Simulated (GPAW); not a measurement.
# Near-edge structure at the C K edge of Nb2CS2 (P-3m1)

Aim: the near-edge shape at the C K edge of Nb2CS2 (P-3m1), and what the core hole does to it.

Calculated with GPAW 26.7.0; X-ray absorption from dipole matrix elements to empty bands, plane-wave PAW LDA.

### Step 1. Set-up

The structure is trigonal, space group P-3m1 (No. 164). Conventional cell: a = 3.269 Å, b = 3.269 Å, c = 8.547 Å, α = 90.00°, β = 90.00°, γ = 120.00°. Nearest to Nb lie 3 C at 2.24 Å and 3 S at 2.50 Å. S has 3 Nb at 2.50 Å nearest. Nearest to C lie 6 Nb at 2.24 Å. Farther neighbours and most contacts between anions are not listed.

As a file:

```xyz
5
Lattice="3.2690 0.0000 0.0000 -1.6345 2.8310 0.0000 0.0000 0.0000 8.5470" Properties=species:S:1:pos:R:3 pbc="T T T"
Nb    1.6345    0.9437    7.3419
Nb    0.0000    1.8874    1.2051
S     1.6345    0.9437    2.8462
S     0.0000    1.8874    5.7008
C     0.0000    0.0000    0.0000
```

### Step 2. The field without a hole

The ground state comes first: it tells whether the system has a gap, which decides how the excited electron is treated.

The input, scf.py:

```python
import numpy as np
from ase import Atoms
from ase.parallel import parprint, paropen
from gpaw import GPAW, PW, FermiDirac, Mixer, MixerDif, setup_paths
from gpaw.test import gen
setup_paths.insert(0, '.')
gen('C', name='nch1s', xcname='LDA', corehole=(1, 0, 0), write_xml=True)
from gpaw.mpi import world
world.barrier()

atoms = Atoms('Nb2S2C',
    cell=[[3.269, 0, 0],
     [-1.6345, 2.83103704, 0],
     [0, 0, 8.547]],
    scaled_positions=[[0.66666667, 0.33333333, 0.859],
     [0.33333333, 0.66666667, 0.141],
     [0.66666667, 0.33333333, 0.333],
     [0.33333333, 0.66666667, 0.667],
     [0, 0, 0]],
    pbc=True)
atoms.calc = calc = GPAW(legacy_gpaw=True, mode=PW(430, force_complex_dtype=True), xc='LDA', setups={4: 'nch1s'},
    kpts={'size': (9, 9, 3), 'gamma': True}, occupations=FermiDirac(0.05),
    charge=0, mixer=Mixer(0.1, 5, 50), maxiter=150,
    convergence={'density': 0.0001, 'eigenstates': 1e-6}, txt='scf.txt')
energy = atoms.get_potential_energy() + calc.get_reference_energy()
ef = calc.get_fermi_level()
out = dict(energy=energy, fermi=ef, forces=atoms.get_forces().tolist())
parprint(f'all-electron energy {energy:.4f} eV, Fermi level {ef:.4f} eV')
ev = np.array([[calc.get_eigenvalues(k, s) for k in range(len(calc.get_ibz_k_points()))] for s in range(calc.get_number_of_spins())])
out['homo'], out['lumo'], out['counts'] = ev[ev < ef].max(), ev[ev > ef].min(), sorted(set((ev < ef).sum((0, 2)).tolist()))
out['filled'] = (ev[:, 0] < ef).sum(1).tolist()
import json
with paropen('out.json', 'w') as f:
    json.dump(out, f)
```

The run is started by

```sh
$ OMP_NUM_THREADS=1 mpirun -n 4 gpaw python scf.py
```

Numbers of over 12 decimals in the logs are rounded to 6 here.

The log of the run:

```text
Input parameters:
  convergence: {density: 0.0001,
                eigenstates: 1e-06}
  kpts: {gamma: True,
         size: (9, 9, 3)}
  maxiter: 150
  mixer: {backend: pulay,
          beta: 0.1,
          method: separate,
          nmaxold: 5,
          weight: 50}
  mode: {ecut: 430.0,
         force_complex_dtype: True,
         name: pw}
  occupations: {fixmagmom: False,
                name: fermi-dirac,
                width: 0.05}
  setups: {4: nch1s}

Initialize ...

[... PAW data sets ...]

Reference energy: -230259.030551  # eV

Spin-paired calculation

[... convergence settings ...]
Symmetries present (total): 4
  [... symmetry matrices ...]

243 k-points: 9 x 9 x 3 Monkhorst-Pack grid
70 k-points in the irreducible part of the Brillouin zone
       k-points in crystal coordinates                weights
   0:     0.00000000    0.00000000    0.00000000          1/243
   1:     0.00000000    0.00000000    0.33333333          2/243
   2:     0.00000000    0.11111111   -0.33333333          2/243
   3:     0.00000000    0.11111111    0.00000000          2/243
   4:     0.00000000    0.11111111    0.33333333          2/243
   5:     0.00000000    0.22222222   -0.33333333          2/243
   6:     0.00000000    0.22222222    0.00000000          2/243
   7:     0.00000000    0.22222222    0.33333333          2/243
   8:     0.00000000    0.33333333   -0.33333333          2/243
   9:     0.00000000    0.33333333    0.00000000          2/243
          ...
  69:     0.44444444    0.44444444    0.33333333          4/243

Wave functions: Plane wave expansion
  Cutoff energy: 430.000 eV
  Number of coefficients (min, max): 1580, 1637
  Pulay-stress correction: 0.000000 eV/Ang^3 (de/decut=0.000000)
  Using FFTW library
  Wavefunction extrapolation:
    Improved wavefunction reuse through dual PAW basis

Occupation numbers: Fermi-Dirac:
  width: 0.0500  # eV

Eigensolver
   Davidson(niter=2)

Densities:
  Coarse grid: 16*16*42 grid
  Fine grid: 32*32*84 grid
  Total Charge: 0.000000

Density mixing:
  Method: separate
  Backend: pulay
  Linear mixing parameter: 0.1
  old densities: 5
  Width of damping distribution: 1.1
  Damping of long wavelength oscillations: 50

[... Hamiltonian set-up ...]
Number of atoms: 5
Number of atomic orbitals: 38
Number of bands in calculation: 30
Number of valence electrons: 42
Bands to converge: occupied

... initialized

Initializing position-dependent things.

Density initialized from atomic densities
Creating initial wave functions:
  30 bands from LCAO basis set

            Nb

         S

            S
         Nb

       C

Atomic positions and initial magnetic moments

Positions:
   0 Nb     1.634500    0.943679    7.341873    ( 0.0000,  0.0000,  0.0000)
   1 Nb    -0.000000    1.887358    1.205127    ( 0.0000,  0.0000,  0.0000)
   2 S      1.634500    0.943679    2.846151    ( 0.0000,  0.0000,  0.0000)
   3 S     -0.000000    1.887358    5.700849    ( 0.0000,  0.0000,  0.0000)
   4 C      0.000000    0.000000    0.000000    ( 0.0000,  0.0000,  0.0000)

Unit cell:
           periodic     x           y           z      points  spacing
  1. axis:    yes    3.269000    0.000000    0.000000    16     0.1769
  2. axis:    yes   -1.634500    2.831037    0.000000    16     0.1769
  3. axis:    yes    0.000000    0.000000    8.547000    42     0.2035

  Lengths:   3.269000   3.269000   8.547000
  Angles:   90.000000  90.000000 120.000000

Effective grid spacing dv^(1/3) = 0.1945

iter:   1   -52.807439
iter:   2   -49.827586   -0.89  -0.96
iter:   3   -47.438924   -0.72  -1.09
iter:   4   -47.393047   -2.10  -1.40
iter:   5   -47.359299   -1.40  -1.47
iter:   6   -47.339224   -3.02  -1.91
iter:   7   -47.304056   -1.65  -1.93
iter:   8   -47.254489   -2.64  -2.02
iter:   9   -47.258570   -3.02  -2.70
iter:  10   -47.253849c  -3.74  -2.54
iter:  11   -47.253797c  -4.06  -3.11
iter:  12   -47.253687c  -5.16  -3.11
iter:  13   -47.253683c  -6.10c -3.34
iter:  14   -47.253671c  -6.00c -3.50
iter:  15   -47.253670c  -6.88c -4.27c

Converged after 15 iterations.

Dipole moment: (-0.000000, 0.000000, 0.000000) |e|*Ang

Energy contributions relative to reference atoms: (reference = -230259.030551)

Kinetic:        +12.087604
Potential:      -25.095989
External:        +0.000000
XC:             -34.059801
Entropy (-ST):   -0.010491
Local:           -0.180238
SIC:             +0.000000
--------------------------
Free energy:    -47.258916
Extrapolated:   -47.253670

Showing only first 2 kpts
 Kpt  Band  Eigenvalues  Occupancy
  0    19      8.10894    2.00000
  0    20      8.39377    1.99952
  0    21      8.90463    0.26552
  0    22      8.90463    0.26549

  1    19      8.12361    2.00000
  1    20      8.79814    1.12577
  1    21      8.79815    1.12572
  1    22      8.96822    0.08229

Fermi level: 8.81079

No gap
No difference between direct/indirect transitions

Forces in eV/Ang:
  0 Nb    0.00000   -0.00001    0.49641
  1 Nb    0.00000    0.00001   -0.49641
  2 S     0.00000    0.00001   -0.49375
  3 S     0.00000   -0.00001    0.49375
  4 C     0.00000    0.00000    0.00000
Scalar-relativistic atomic LDA calculation for C (Carbon, Z=6)
Core hole in 1s state (1s occupation: 2.0)
300 radial gridpoints.
|------------------------------------------------|
|------------------------------------------------|
[... the atom generator's iteration count ...]

Energy contributions:
-------------------------
Kinetic:      +37.233774
XC:            -4.729621
Potential:    -69.944456
-------------------------
Total:        -37.440303

state      eigenvalue         ekin         rmax
-----------------------------------------------
1s^2.0 :    -9.951671    15.733548        0.175
2s^2.0 :    -0.501207     1.649369        1.216
2p^2.0 :    -0.198967     1.233970        1.191
-----------------------------------------------
(units: Bohr and Hartree)

Generating PAW setup
Kinetic energy of the core from tauc = 31.481335
Cutoffs:
rc(s)=1.200
rc(p)=1.200
rc(d)=1.200
rc(vbar)=1.080
rc(comp)=1.200
rc(nct)=1.200

Kinetic energy of the core states: 31.467096
Charge: 0.0
Core electrons: 2.0
Valence electrons: 4.0
Pseudo-core charge: 0.032813
Shape function alpha=6.944
Pseudo-electron charge 4.032078
state    eigenvalue         norm
--------------------------------
2s(2) :    -0.501207     1.045313
*s    :     0.498793
2p(2) :    -0.198967     0.954320
*p    :     0.801033
*d    :     0.000000
--------------------------------

Diagonalizing with gridspacing h=0.050

state   all-electron     PAW
-------------------------------
2s:      -0.501207    -0.501829
2p:      -0.198967    -0.199729
*d:                    0.045938
*f:                    0.074849
-------------------------------
all-electron energy -230306.2842 eV, Fermi level 8.8108 eV
```

Wall time 7.7 s (4 MPI ranks of AMD EPYC 9R45 (Zen 5), shared host); peak memory 0.21 GiB; 30 s of CPU time.

The mesh shows no gap, so the system is treated as a metal and the core electron is put at the Fermi level (neutral cell).

### Step 3. Spectrum without a core hole, C atom 5

Without a hole the spectrum is the empty density of states of the right symmetry on the absorber, weighted by matrix elements. It needs only the small cell and serves as the baseline. The data set with a hole of occupation 0 only carries the core orbital.

The absorber has 6 Nb at 2.24 Å (octahedral, site symmetry -3m).

The input, xas.py:

```python
import numpy as np
from ase import Atoms
from ase.parallel import parprint, paropen
from gpaw import GPAW, PW, FermiDirac, Mixer, MixerDif, setup_paths
from gpaw.test import gen
setup_paths.insert(0, '.')
gen('C', name='nch1s', xcname='LDA', corehole=(1, 0, 0), write_xml=True)
from gpaw.mpi import world
world.barrier()

atoms = Atoms('Nb2S2C',
    cell=[[3.269, 0, 0],
     [-1.6345, 2.83103704, 0],
     [0, 0, 8.547]],
    scaled_positions=[[0.66666667, 0.33333333, 0.859],
     [0.33333333, 0.66666667, 0.141],
     [0.66666667, 0.33333333, 0.333],
     [0.33333333, 0.66666667, 0.667],
     [0, 0, 0]],
    pbc=True)
atoms.calc = calc = GPAW(legacy_gpaw=True, mode=PW(430, force_complex_dtype=True), xc='LDA', setups={4: 'nch1s'},
    kpts={'size': (12, 12, 4), 'gamma': True}, occupations=FermiDirac(0.1),
    charge=0, mixer=Mixer(0.1, 5, 50), maxiter=150,
    convergence={'density': 0.0001, 'eigenstates': 1e-6}, txt='scf.txt')
energy = atoms.get_potential_energy() + calc.get_reference_energy()
ef = calc.get_fermi_level()
out = dict(energy=energy, fermi=ef, forces=atoms.get_forces().tolist())
parprint(f'all-electron energy {energy:.4f} eV, Fermi level {ef:.4f} eV')
ev = np.array([[calc.get_eigenvalues(k, s) for k in range(len(calc.get_ibz_k_points()))] for s in range(calc.get_number_of_spins())])
out['homo'], out['lumo'], out['counts'] = ev[ev < ef].max(), ev[ev > ef].min(), sorted(set((ev < ef).sum((0, 2)).tolist()))
out['filled'] = (ev[:, 0] < ef).sum(1).tolist()

from ase.units import Ha
from gpaw.xas import dipole_matrix_elements
nb = int(calc.get_number_of_electrons() / 2) + 60
top, nb = nb, nb + 8 + nb // 12
nscf = calc.fixed_density(kpts={'size': (9, 9, 3), 'gamma': True}, nbands=nb,
    convergence={'bands': top, 'eigenstates': 5e-3}, maxiter=60, txt='nscf.txt')
cell = atoms.cell.array
ops = [cell.T @ U.T @ np.linalg.inv(cell.T) for U in nscf.wfs.kd.symmetry.op_scc]
E = np.arange(-25, 34, 0.1)
fwhm = np.interp(E, [4, 25], [0.9, 3.5])
Y, X, zero, highest = 0, 0, 1e9, 1e9
for spin in range(nscf.get_number_of_spins()):
    wfs = nscf.wfs
    mine = wfs.bd.get_slice()  # this rank's bands
    A = dipole_matrix_elements(wfs.setups[4])
    eps = np.zeros((wfs.kd.nibzkpts, nb))
    d = np.zeros((3, A.shape[1], wfs.kd.nibzkpts, nb), complex)
    for kpt in wfs.kpt_u:
        if kpt.s == spin and 4 in kpt.P_ani:
            eps[kpt.k, mine] = kpt.eps_n * Ha
            d[:, :, kpt.k, mine] = (kpt.weight * wfs.nspins / 2) ** 0.5 * np.inner(A, kpt.P_ani[4])
    world.sum(eps)
    world.sum(d)
    T = np.einsum('amkn,bmkn->abkn', d, d.conj()).real
    T = sum(np.einsum('ai,ijkn,bj->abkn', R, T, R) for R in ops) / len(ops)
    empty = eps > ef
    zero, highest = min(zero, eps[empty].min()), min(highest, eps[:, top - 1].min())
    lines = [(eps, T, empty)] if spin == 0 else lines + [(eps, T, empty)]
for eps, T, empty in lines:
    f = np.einsum('aakn->akn', T).reshape(3, -1)
    x = eps.ravel() - zero
    w = np.interp(x, E, fwhm) / 2.35482
    g = np.exp(-0.5 * ((E[:, None] - x) / w) ** 2) / (w * (2 * np.pi) ** 0.5)
    Y = Y + (f * empty.ravel()) @ g.T
    X = X + (f * ~empty.ravel()) @ g.T
out.update(E=E.round(2).tolist(), xas=Y.tolist(), xes=X.tolist(), zero=zero, valid=highest - zero, nk=len(eps), nb=nb)
for i in range(0, len(E), 10):
    parprint(f'{E[i]:7.2f}', *(f'{v:10.3e}' for v in Y[:, i]))
import json
with paropen('out.json', 'w') as f:
    json.dump(out, f)
```

The run is started by

```sh
$ OMP_NUM_THREADS=1 mpirun -n 4 gpaw python xas.py
```

The log of the run:

```text
Input parameters:
  convergence: {density: 0.0001,
                eigenstates: 1e-06}
  kpts: {gamma: True,
         size: (12, 12, 4)}
  maxiter: 150
  mixer: {backend: pulay,
          beta: 0.1,
          method: separate,
          nmaxold: 5,
          weight: 50}
  mode: {ecut: 430.0,
         force_complex_dtype: True,
         name: pw}
  occupations: {fixmagmom: False,
                name: fermi-dirac,
[...]
*p    :     0.801033
*d    :     0.000000
--------------------------------

Diagonalizing with gridspacing h=0.050

state   all-electron     PAW
-------------------------------
2s:      -0.501207    -0.501829
2p:      -0.198967    -0.199729
*d:                    0.045938
*f:                    0.074849
-------------------------------
all-electron energy -230306.2851 eV, Fermi level 8.8496 eV
[...]
32.00  2.451e-04  2.451e-04  2.101e-04
  33.00  2.361e-04  2.361e-04  2.634e-04
[key lines of the parts left out:]
Converged after 15 iterations.
Dipole moment: (-0.000000, 0.000000, 0.000000) |e|*Ang
Free energy:    -47.278823
Fermi level: 8.84955
```

The job ended after 23 s (4 MPI ranks; peak memory 0.36 GiB).

The C K spectrum, C atom 5, no core hole (energy from the lowest empty level; intensity scaled to a mean of 1 over the first 20 eV; polarised curves are means over the symmetry-equivalent atoms):

```csv
E (eV),isotropic,ε ⊥ c,ε ∥ c
-2.0,0.00,0.00,0.00
-1.5,0.00,0.00,0.00
-1.0,0.00,0.00,0.00
-0.5,0.05,0.07,0.01
0.0,0.23,0.32,0.06
0.5,0.43,0.56,0.17
1.0,0.72,0.75,0.65
1.5,1.23,1.25,1.19
2.0,1.63,1.70,1.49
2.5,1.57,1.28,2.15
3.0,1.06,0.68,1.81
3.5,0.77,0.43,1.46
4.0,0.98,0.45,2.05
4.5,1.09,0.65,1.99
5.0,1.41,1.33,1.57
5.5,1.97,2.32,1.28
6.0,2.10,2.68,0.92
6.5,1.48,1.94,0.58
7.0,0.93,1.21,0.36
7.5,0.81,1.02,0.39
8.0,0.81,0.87,0.69
8.5,0.85,0.73,1.10
9.0,0.91,0.65,1.42
9.5,0.96,0.69,1.52
10.0,1.07,0.87,1.45
10.5,1.20,1.11,1.37
11.0,1.28,1.26,1.30
11.5,1.27,1.31,1.20
12.0,1.20,1.28,1.03
12.5,1.13,1.26,0.85
13.0,1.10,1.29,0.72
13.5,1.10,1.33,0.64
14.0,1.05,1.28,0.60
14.5,0.96,1.15,0.59
15.0,0.86,0.97,0.63
15.5,0.76,0.80,0.70
16.0,0.70,0.65,0.79
16.5,0.65,0.54,0.88
17.0,0.62,0.46,0.95
17.5,0.60,0.41,0.99
18.0,0.58,0.39,0.97
18.5,0.56,0.39,0.89
19.0,0.54,0.42,0.79
19.5,0.53,0.45,0.70
20.0,0.52,0.47,0.62
20.5,0.50,0.47,0.57
21.0,0.48,0.46,0.54
21.5,0.46,0.44,0.52
22.0,0.45,0.42,0.50
22.5,0.44,0.42,0.49
23.0,0.45,0.44,0.48
23.5,0.47,0.46,0.48
24.0,0.49,0.50,0.48
24.5,0.52,0.54,0.48
25.0,0.54,0.58,0.47
25.5,0.57,0.61,0.47
26.0,0.59,0.64,0.48
26.5,0.61,0.67,0.49
27.0,0.63,0.69,0.50
27.5,0.65,0.72,0.52
28.0,0.68,0.75,0.54
28.5,0.70,0.78,0.55
29.0,0.73,0.81,0.55
29.5,0.74,0.84,0.55
30.0,0.75,0.85,0.55
30.5,0.75,0.85,0.56
31.0,0.76,0.84,0.59
31.5,0.76,0.83,0.63
32.0,0.78,0.82,0.70
```

Main maxima below 24 eV (height): 2.2 eV (1.66), 5.8 eV (2.14) and 11.2 eV (1.29). A K edge sees empty p states; the first features are C p mixed into the empty d states of the Nb neighbours, and the broad ones above probably into the cations' higher empty bands.

The same matrix elements for filled bands give the C K emission of C atom 5 (ground-state approximation; energy from the lowest empty level, largest value 1):

```csv
E (eV),emission
-24.00,0.00
-23.25,0.00
-22.50,0.00
-21.75,0.00
-21.00,0.00
-20.25,0.00
-19.50,0.00
-18.75,0.00
-18.00,0.00
-17.25,0.00
-16.50,0.00
-15.75,0.00
-15.00,0.00
-14.25,0.00
-13.50,0.00
-12.75,0.00
-12.00,0.00
-11.25,0.00
-10.50,0.00
-9.75,0.00
-9.00,0.00
-8.25,0.00
-7.50,0.00
-6.75,0.06
-6.00,0.27
-5.25,0.44
-4.50,0.93
-3.75,0.62
-3.00,0.16
-2.25,0.15
-1.50,0.14
-0.75,0.12
0.00,0.05
0.75,0.00
1.50,0.00
2.25,0.00
3.00,0.00
```

Emission maxima: -4.2 eV (1.00).

### Step 4. Reference energy of the supercell

The photon energy needs a difference of total energies, so the cell and mesh of the coming hole run are first run without a hole.

Edit scf.py of step 2 so:

```diff
@@ -10,14 +10,24 @@
 
-atoms = Atoms('Nb2S2C',
-    cell=[[3.269, 0, 0],
-     [-1.6345, 2.83103704, 0],
-     [0, 0, 8.547]],
-    scaled_positions=[[0.66666667, 0.33333333, 0.859],
-     [0.33333333, 0.66666667, 0.141],
-     [0.66666667, 0.33333333, 0.333],
-     [0.33333333, 0.66666667, 0.667],
-     [0, 0, 0]],
+atoms = Atoms('Nb6S6C3',
+    cell=[[4.9035, -2.83103704, 0],
+     [-4.9035, -2.83103704, 0],
+     [0, 0, -8.547]],
+    scaled_positions=[[0, 0.66666667, 0.141],
+     [0.66666667, 0, 0.141],
+     [0.33333333, 0.33333333, 0.141],
+     [0.66666667, 0.66666667, 0.859],
+     [0.33333333, 0, 0.859],
+     [0, 0.33333333, 0.859],
+     [0, 0.66666667, 0.667],
+     [0.66666667, 0, 0.667],
+     [0.33333333, 0.33333333, 0.667],
+     [0.66666667, 0.66666667, 0.333],
+     [0.33333333, 0, 0.333],
+     [0, 0.33333333, 0.333],
+     [0, 0, 0],
+     [0.66666667, 0.33333333, 0],
+     [0.33333333, 0.66666667, 0]],
     pbc=True)
-atoms.calc = calc = GPAW(legacy_gpaw=True, mode=PW(430, force_complex_dtype=True), xc='LDA', setups={4: 'nch1s'},
-    kpts={'size': (9, 9, 3), 'gamma': True}, occupations=FermiDirac(0.05),
+atoms.calc = calc = GPAW(legacy_gpaw=True, mode=PW(430, force_complex_dtype=True), xc='LDA', setups={12: 'nch1s'},
+    kpts={'size': (4, 4, 3), 'gamma': True}, occupations=FermiDirac(0.1),
     charge=0, mixer=Mixer(0.1, 5, 50), maxiter=150,
```

The run is started by

```sh
$ OMP_NUM_THREADS=1 mpirun -n 4 gpaw python scf.py
```

The log of the run:

```text
Input parameters:
  convergence: {density: 0.0001,
                eigenstates: 1e-06}
  kpts: {gamma: True,
         size: (4, 4, 3)}
  maxiter: 150
  mixer: {backend: pulay,
          beta: 0.1,
          method: separate,
          nmaxold: 5,
          weight: 50}
  mode: {ecut: 430.0,
         force_complex_dtype: True,
         name: pw}
  occupations: {fixmagmom: False,
                name: fermi-dirac,
[...]
2s(2) :    -0.501207     1.045313
*s    :     0.498793
2p(2) :    -0.198967     0.954320
*p    :     0.801033
*d    :     0.000000
--------------------------------

Diagonalizing with gridspacing h=0.050

state   all-electron     PAW
-------------------------------
2s:      -0.501207    -0.501829
2p:      -0.198967    -0.199729
*d:                    0.045938
*f:                    0.074849
-------------------------------
all-electron energy -690918.7921 eV, Fermi level 8.8120 eV
[key lines of the parts left out:]
Converged after 17 iterations.
Dipole moment: (0.000000, 0.000000, -0.000000) |e|*Ang
Free energy:   -141.788116
Fermi level: 8.81204
```

The job ended after 26 s (4 MPI ranks; peak memory 0.32 GiB).

Reference energy: -690918.792 eV with the cores included.

(Part 1 of 3 ends here.)

[Banner, clock and machine lines of the logs are left out without a mark of their own.]

[Logs are printed without paths, hosts, clocks, repeated set-up lines and the standing remarks that a program may print on its own settings, such as how far it seeks lower states.]

[Hosts, paths, dates, database ids (printed as entryN), source tags and the programs' standing remarks are cut or masked in the printed files.]

[Lists of maxima count a maximum above −3 eV only where it reaches 4 % of the highest in the window and stands out from its surroundings by 2 % of it (1.5 % where it reaches 55 %); shoulders and weaker maxima are passed over, and of the rest the first, up to two pre-edge ones and the few strongest are named.]
